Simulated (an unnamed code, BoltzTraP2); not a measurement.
# Strain and the band edges of CdS (Greenockite)

Wanted: volume and shear deformation potentials of CdS (Greenockite), with elastic constants from the same runs.

Main program and level: unnamed code; DFT PBEsol, scalar-relativistic, plane waves, PAW.

The database entry behind the starting cell differs from later determinations by our own check (about 0.35 % long), so it need not match the best structure at ambient conditions.

### 1. The structure

The structure is hexagonal, space group P6_3mc (No. 186). Conventional cell: a = 4.150 Å, b = 4.150 Å, c = 6.737 Å, α = 90.00°, β = 90.00°, γ = 120.00°. Nearest to Cd lie 4 S at 2.53 to 2.54 Å. S has 4 Cd at 2.53 to 2.54 Å nearest. Farther neighbours and most contacts between anions are not listed.

### 2. Run at the given cell

The cell keeps its given size, so that the results do not carry the functional's error in volume. The ions relax in it.

Contents of input.yaml:

```yaml
crystal:
  lattice:
    - [4.15, 0.0, 0.0]
    - [-2.075, 3.594005, 0.0]
    - [0.0, 0.0, 6.737]
  atoms:
    - { symbol: Cd, position: [0.333333, 0.666667, 0.0] }
    - { symbol: Cd, position: [0.666667, 0.333333, 0.5] }
    - { symbol: S, position: [0.333333, 0.666667, 0.375] }
    - { symbol: S, position: [0.666667, 0.333333, 0.875] }
kpoints:
  mp_grid: { grid: [9, 9, 4] }
hamiltonian:
  xc: pbesol
scf:
  occupations: { method: gaussian, width: 0.02 }
output:
  forces: true
  stress: true
  eigenvalues: true
  populations: true
relax:
  adjacent_minimum: "off"
  f_tol: 0.001
  max_steps: 60
```

Command:

```sh
dft run input.yaml --threads 4 --pin off --max-ram 9216MiB --backend cpu --events-out ev --progress --plain --runs-dir out
```

Numbers of over 12 decimals in the logs are rounded to 6 here.

What it wrote:

```text
[...]
atoms:
    - { symbol: Cd, position: [0.333333, 0.666667, -0.00103716] }
    - { symbol: Cd, position: [0.666667, 0.333333, 0.498963] }
    - { symbol: S, position: [0.333333, 0.666667, 0.376037] }
    - { symbol: S, position: [0.666667, 0.333333, 0.876037] }
--- Löwdin populations: 4 sites ---
  site symbol       q [e]
     0     Cd     18.7401
     1     Cd     18.7401
     2      S      7.0581
     3      S      7.0581
  spilling = 0.007762 (of n_electrons = 52.000000)
[key lines of the parts left out:]
SCF converged after 3 iterations
Free energy (F): -18140.447759 eV
Fermi energy:    7.153355 eV
P = ⅓ Tr σ = -0.9823 GPa (-9.823 kbar)
```

Run time: 13 s. Hardware: 4 threads of Intel Xeon Platinum 8259CL at 2.50GHz (Skylake/Cascade Lake), shared host; peak memory 0.5 GiB; 36 s of CPU time.

Step by step:

```tsv
step	energy less that of the first step (eV)	largest force component (eV/Å)
1	0.0000	0.0656
2	-0.0007	0.0277
3	-0.0009	0.0006
4	-0.0009	0.0006
```

The run keeps the 12 symmetry operations that it works with, so distortions that break them were not tested.

Final coordinates:

```xyz
4
Lattice="4.1500 0.0000 0.0000 -2.0750 3.5940 0.0000 0.0000 0.0000 6.7370" Properties=species:S:1:pos:R:3 pbc="T T T"
Cd    0.0000    2.3960   -0.0070
Cd    2.0750    1.1980    3.3615
S     0.0000    2.3960    2.5334
S     2.0750    1.1980    5.9019
```

Numbers from this step:

```yaml
free_energy: -18140.4478 eV
pressure: -0.9823 GPa
energy_per_atom: -4535.1119 eV
volume_per_atom: 25.12 Å³
vbm_k: 0, 0, 0
cbm_k: 0, 0, 0
gap_on_the_ground_state_mesh: 1.060 eV
direct_gap_on_the_ground_state_mesh: 1.060 eV
```

The relaxation ends 0.2 meV an atom lower, with a largest force component of 6.4e-4 eV/Å.

### 3. Curvature at the band edges

Central differences along 13 directions give the curvature at each extremum. Two step lengths are used, which the caption names.

Contents of input.yaml:

```yaml
crystal:
  lattice:
    - [4.1499997542, 0.0, 0.0]
    - [-2.0749998771, 3.5940052129, 0.0]
    - [0.0, 0.0, 6.737]
  atoms:
    - { symbol: Cd, position: [0.3333333333, 0.6666666667, -0.0010371556] }
    - { symbol: Cd, position: [0.6666666667, 0.3333333333, 0.4989628444] }
    - { symbol: S, position: [0.3333333333, 0.6666666667, 0.3760371556] }
    - { symbol: S, position: [0.6666666667, 0.3333333333, 0.8760371556] }
kpoints:
  mp_grid: { grid: [9, 9, 4] }
hamiltonian:
  xc: pbesol
scf:
  occupations: { method: gaussian, width: 0.01 }
  n_extra_bands: 10
output:
  eigenvalues: true
  eigenstates:
    kpoints:
      - [0.0, 0.0, 0.0]
      - [0.005283944, -0.002641972, 0.0]
      - [0.0, 0.00457603, 0.0]
      - [0.0, 0.0, 0.008577815]
      - [0.003736312, 0.001367585, 0.0]
      - [0.003736312, -0.005103898, 0.0]
      - [0.003736312, -0.001868156, 0.006065431]
      - [0.003736312, -0.001868156, -0.006065431]
      [... 98 more points cut here ...]
checkpoint:
  read: start.run
  write: ck
  compress: false
  write_wavefunctions: false
  write_every: 100000
```

What it wrote:

```text
Warning: checkpoint.read: basis.xc_grid differs: saved 2, current 1 (points along each axis for each point of the dense box; where the key is left out runs that use forces, runs that use the stress, dielectric runs by a finite field, finite-displacement phonons, runs of phonons.displacement_patterns under a GGA or a meta-GGA, phonons by method: dfpt, dielectric runs by the response, runs on support functions, runs on [...]
[...]
--- Band table (eV; the first three rows and the last of 36) ---
  k-point 0: bands = [... 22 lower, 5.8667, 6.5850, 6.6231, 6.6231, 7.6834, 9.2690, 12.9794, 12.9794, ... 6 higher]
  k-point 1: bands = [... 22 lower, 5.9711, 5.9711, 6.5054, 6.5054, 8.5960, 9.3466, 12.7987, 13.0474, ... 6 higher]
  k-point 2: bands = [... 22 lower, 6.2316, 6.2316, 6.2316, 6.2316, 9.3425, 9.3425, 12.6566, 12.6566, ... 6 higher]
  k-point 35: bands = [... 22 lower, 4.1874, 4.1874, 5.5178, 5.5178, 10.9074, 10.9074, 12.5959, 12.5959, ... 6 higher]
[key lines of the parts left out:]
SCF converged after 2 iterations
Free energy (F): -18140.447809 eV
Fermi energy:    7.153261 eV
```

Run time: 7.7 s. Hardware: 4 threads; peak memory 0.54 GiB.

This step gave:

- energy per atom: -4535.1120 eV
- gap: 1.060 eV
- least direct gap at the extrema: 1.060 eV

Principal masses from central differences at 0.008 and 0.03 1/Å; none where several bands meet, where no mass tensor could be fitted or where the gap at the point is too small for a parabola. Band extrema:

```tsv
band	point	k1	k2	k3	valleys in the zone	degeneracy	E - E_VBM (eV)	direct gap there (eV)	m1 (m_e)	m2 (m_e)	m3 (m_e)	DOS mass of one valley (m_e)	conductivity mass (m_e)	non-parabolicity (1/eV)
conduction	Γ	0	0	0	1	1	1.06	1.06	0.111	0.119	0.119	0.116	0.116	0.89
valence	Γ	0	0	0	1	2	0	1.06	-	-	-	-	-	-
```

The refined gap is 1.060 eV, within a few meV of the value on the ground-state mesh.

### 4. Strained cell: uniform, +0.5 %

Uniform scaling of the cell gives the volume potentials and the stiffness against it.

The cell differs from the one that the last finished run ended in (a 4.150 → 4.171 Å, b 4.150 → 4.171 Å, c 6.737 → 6.771 Å).

Contents of input.yaml:

```yaml
crystal:
  lattice:
    - [4.170749753, 0.0, 0.0]
    - [-2.0853748765, 3.6119752389, 0.0]
    - [0.0, 0.0, 6.770685]
  atoms:
    - { symbol: Cd, position: [0.3333333333, 0.6666666667, -0.0010371556] }
    - { symbol: Cd, position: [0.6666666667, 0.3333333333, 0.4989628444] }
    - { symbol: S, position: [0.3333333333, 0.6666666667, 0.3760371556] }
    - { symbol: S, position: [0.6666666667, 0.3333333333, 0.8760371556] }
kpoints:
  mp_grid: { grid: [6, 6, 4] }
hamiltonian:
  xc: pbesol
scf:
  occupations: { method: gaussian, width: 0.01 }
  n_extra_bands: 8
output:
  forces: true
  stress: true
  eigenvalues: true
  eigenstates: { kpoints: [[0.0, 0.0, 0.0], [0.0, 0.0, 0.0]] }
  write_potential: true
  volumetric_format: npy
relax:
  adjacent_minimum: "off"
  f_tol: 0.002
  max_steps: 30
```

What it wrote:

```text
[...]
Crystal: 4 atoms, lattice volume = 101.998 Å³
Basis set: ecut = 420 eV, 1985 PW (Γ), exchange–correlation on 60×60×96 points (8 copies of the dense FFT grid, shifted against one another)
Bands: 34, of which v1, the nominal top of the filled ones, is band 26 counted from 1 (25 counted from 0)
Symmetry: 12 space group operations
[...]
--- Relaxed structure (2 steps of the walk, 2 accepted, 0 SCFs on fresh bases) ---
  F+E_penalty+E_count = -18140.43207230 eV   max|allowed force component| = 5.383e-5 eV/Å
  atoms:
    - { symbol: Cd, position: [0.333333, 0.666667, -0.0010371556] }
    - { symbol: Cd, position: [0.666667, 0.333333, 0.4989628444] }
    - { symbol: S, position: [0.333333, 0.666667, 0.376037] }
    - { symbol: S, position: [0.666667, 0.333333, 0.8760371556] }
[key lines of the parts left out:]
SCF converged after 3 iterations
Free energy (F): -18140.432072 eV
Fermi energy:    6.931294 eV
P = ⅓ Tr σ = -1.7974 GPa (-17.974 kbar)
```

Wall time 3.6 s (4 threads); peak memory 0.44 GiB.

No atom moved by 0.005 Å in the relaxation.

From the run's Fermi level; bands 1 to 26 are filled. Levels at the listed points:

```tsv
k1	k2	k3	band 24 (eV)	band 25 (eV)	band 26 (eV)	band 27 (eV)	band 28 (eV)	band 29 (eV)
0	0	0	-0.5492	-0.5132	-0.5132	0.5131	2.113	5.844
0	0	0	-0.5492	-0.5132	-0.5132	0.5131	2.113	5.844
```

The pressure is -1.80 GPa.

### 5. Strained cell: uniform, -0.5 %

The opposite sign, so that central differences cancel the even orders.

The cell differs from the one that the last finished run ended in (a 4.171 → 4.129 Å, b 4.171 → 4.129 Å, c 6.771 → 6.703 Å).

Changes to input.yaml since step 4:

```diff
@@ -2,5 +2,5 @@
   lattice:
-    - [4.170749753, 0.0, 0.0]
-    - [-2.0853748765, 3.6119752389, 0.0]
-    - [0.0, 0.0, 6.770685]
+    - [4.1292497554, 0.0, 0.0]
+    - [-2.0646248777, 3.5760351868, 0.0]
+    - [0.0, 0.0, 6.703315]
   atoms:
```

What it wrote:

```text
[...]
Crystal: 4 atoms, lattice volume = 98.983 Å³
Basis set: ecut = 420 eV, 1943 PW (Γ), exchange–correlation on 60×60×90 points (8 copies of the dense FFT grid, shifted against one another)
Bands: 34, of which v1, the nominal top of the filled ones, is band 26 counted from 1 (25 counted from 0)
Symmetry: 12 space group operations
[...]
--- Relaxed structure (2 steps of the walk, 2 accepted, 0 SCFs on fresh bases) ---
  F+E_penalty+E_count = -18140.45032121 eV   max|allowed force component| = 9.304e-4 eV/Å
  atoms:
    - { symbol: Cd, position: [0.333333, 0.666667, -0.0010371556] }
    - { symbol: Cd, position: [0.666667, 0.333333, 0.498963] }
    - { symbol: S, position: [0.333333, 0.666667, 0.3760371556] }
    - { symbol: S, position: [0.666667, 0.333333, 0.876037] }
[key lines of the parts left out:]
SCF converged after 3 iterations
Free energy (F): -18140.450321 eV
Fermi energy:    7.382341 eV
P = ⅓ Tr σ = -0.0949 GPa (-0.949 kbar)
```

Elapsed: 3.5 s, on 4 threads; peak memory 0.46 GiB; 12 s of CPU time.

Hardly anything moved in the relaxation; the energy changed by under 0.2 meV an atom.

From the run's Fermi level; bands 1 to 26 are filled. Levels at the listed points:

```tsv
k1	k2	k3	band 24 (eV)	band 25 (eV)	band 26 (eV)	band 27 (eV)	band 28 (eV)	band 29 (eV)
0	0	0	-0.5875	-0.5463	-0.5463	0.5462	2.116	5.806
0	0	0	-0.5875	-0.5463	-0.5463	0.5462	2.116	5.806
```

The pressure is -0.09 GPa.

### 6. Strained cell: along x, +0.5 %

A stretch along x gives the potentials and stresses for that axis.

The cell differs from the one that the last finished run ended in (a 4.129 → 4.171 Å, b 4.129 → 4.155 Å, c 6.703 → 6.737 Å).

Changes to input.yaml since step 5:

```diff
@@ -2,5 +2,5 @@
   lattice:
-    - [4.1292497554, 0.0, 0.0]
-    - [-2.0646248777, 3.5760351868, 0.0]
-    - [0.0, 0.0, 6.703315]
+    - [4.170749753, 0.0, 0.0]
+    - [-2.0853748765, 3.5940052129, 0.0]
+    - [0.0, 0.0, 6.737]
   atoms:
```

What it wrote:

```text
[...]
Crystal: 4 atoms, lattice volume = 100.986 Å³
Basis set: ecut = 420 eV, 1981 PW (Γ), exchange–correlation on 60×60×96 points (8 copies of the dense FFT grid, shifted against one another)
Bands: 34, of which v1, the nominal top of the filled ones, is band 26 counted from 1 (25 counted from 0)
Symmetry: 4 space group operations
[...]
--- Relaxed structure (3 steps of the walk, 3 accepted, 0 SCFs on fresh bases) ---
  F+E_penalty+E_count = -18140.44143807 eV   max|allowed force component| = 6.903e-4 eV/Å
  atoms:
    - { symbol: Cd, position: [0.333288, 0.666576, -0.00131397] }
    - { symbol: Cd, position: [0.666712, 0.333424, 0.498686] }
    - { symbol: S, position: [0.332629, 0.665259, 0.376314] }
    - { symbol: S, position: [0.667371, 0.334741, 0.876314] }
[key lines of the parts left out:]
SCF converged after 4 iterations
Free energy (F): -18140.441438 eV
Fermi energy:    7.082698 eV
P = ⅓ Tr σ = -1.2583 GPa (-12.583 kbar)
```

It took 8.6 s on 4 threads; peak memory 0.5 GiB.

The steps of the relaxation:

```tsv
step	energy less that of the first step (eV)	largest force component (eV/Å)
1	0.0000	0.0298
2	-0.0002	0.0080
3	-0.0002	0.0007
```

Forces are held to the 4 operations that the run works with; a distortion that breaks them can't arise in this run.

The relaxed structure:

```xyz
4
Lattice="4.1707 0.0000 0.0000 -2.0854 3.5940 0.0000 0.0000 0.0000 6.7370" Properties=species:S:1:pos:R:3 pbc="T T T"
Cd    0.0000    2.3957   -0.0089
Cd    2.0854    1.1983    3.3596
S     0.0000    2.3909    2.5352
S     2.0854    1.2031    5.9037
```

From the run's Fermi level; bands 1 to 26 are filled. Levels at the listed points:

```tsv
k1	k2	k3	band 24 (eV)	band 25 (eV)	band 26 (eV)	band 27 (eV)	band 28 (eV)	band 29 (eV)
0	0	0	-0.5604	-0.5386	-0.5222	0.5222	2.094	5.797
0	0	0	-0.5604	-0.5386	-0.5222	0.5222	2.094	5.797
```

### 7. Strained cell: along x, -0.5 %

The same strain reversed: the difference of the two runs gives the linear term.

The cell differs from the one that the last finished run ended in (a 4.171 → 4.129 Å, b 4.155 → 4.145 Å, γ 120.1 → 119.9°).

Changes to input.yaml since step 6:

```diff
@@ -2,4 +2,4 @@
   lattice:
-    - [4.170749753, 0.0, 0.0]
-    - [-2.0853748765, 3.5940052129, 0.0]
+    - [4.1292497554, 0.0, 0.0]
+    - [-2.0646248777, 3.5940052129, 0.0]
     - [0.0, 0.0, 6.737]
```

What it wrote:

```text
[...]
Crystal: 4 atoms, lattice volume = 99.981 Å³
Basis set: ecut = 420 eV, 1953 PW (Γ), exchange–correlation on 60×60×96 points (8 copies of the dense FFT grid, shifted against one another)
Bands: 34, of which v1, the nominal top of the filled ones, is band 26 counted from 1 (25 counted from 0)
Symmetry: 4 space group operations
[...]
--- Relaxed structure (3 steps of the walk, 3 accepted, 0 SCFs on fresh bases) ---
  F+E_penalty+E_count = -18140.44775604 eV   max|allowed force component| = 6.427e-4 eV/Å
  atoms:
    - { symbol: Cd, position: [0.333382, 0.666764, -0.000739461] }
    - { symbol: Cd, position: [0.666618, 0.333236, 0.499261] }
    - { symbol: S, position: [0.334046, 0.668092, 0.375739] }
    - { symbol: S, position: [0.665954, 0.331908, 0.875739] }
[key lines of the parts left out:]
SCF converged after 4 iterations
Free energy (F): -18140.447756 eV
Fermi energy:    7.234821 eV
P = ⅓ Tr σ = -0.6919 GPa (-6.919 kbar)
```

The job ended after 8.1 s (4 threads; peak memory 0.52 GiB).

Step by step:

```tsv
step	energy less that of the first step (eV)	largest force component (eV/Å)
1	0.0000	0.0315
2	-0.0002	0.0086
3	-0.0002	0.0006
```

The run keeps the 4 symmetry operations that it works with, so distortions that break them were not tested.

Final coordinates:

```xyz
4
Lattice="4.1292 0.0000 0.0000 -2.0646 3.5940 0.0000 0.0000 0.0000 6.7370" Properties=species:S:1:pos:R:3 pbc="T T T"
Cd    0.0000    2.3964   -0.0050
Cd    2.0646    1.1977    3.3635
S     0.0000    2.4011    2.5314
S     2.0646    1.1929    5.8999
```

From the run's Fermi level; bands 1 to 26 are filled. Levels at the listed points:

```tsv
k1	k2	k3	band 24 (eV)	band 25 (eV)	band 26 (eV)	band 27 (eV)	band 28 (eV)	band 29 (eV)
0	0	0	-0.5845	-0.5457	-0.5287	0.5287	2.128	5.804
0	0	0	-0.5845	-0.5457	-0.5287	0.5287	2.128	5.804
```

First to last step the energy falls by 0.000 eV; the largest move, 0.006 Å, is that of S3 and 1 other atom alike.

(Part 1 of 2 ends here.)

[Launcher and loader lines and one remark on files are left out of these logs.]

[Logs are printed without paths, hosts, clocks, repeated set-up lines and the standing remarks that a program may print on its own settings, such as how far it seeks lower states.]

[Hosts, paths, dates, database ids (printed as entryN), source tags and the programs' standing remarks are cut or masked in the printed files.]
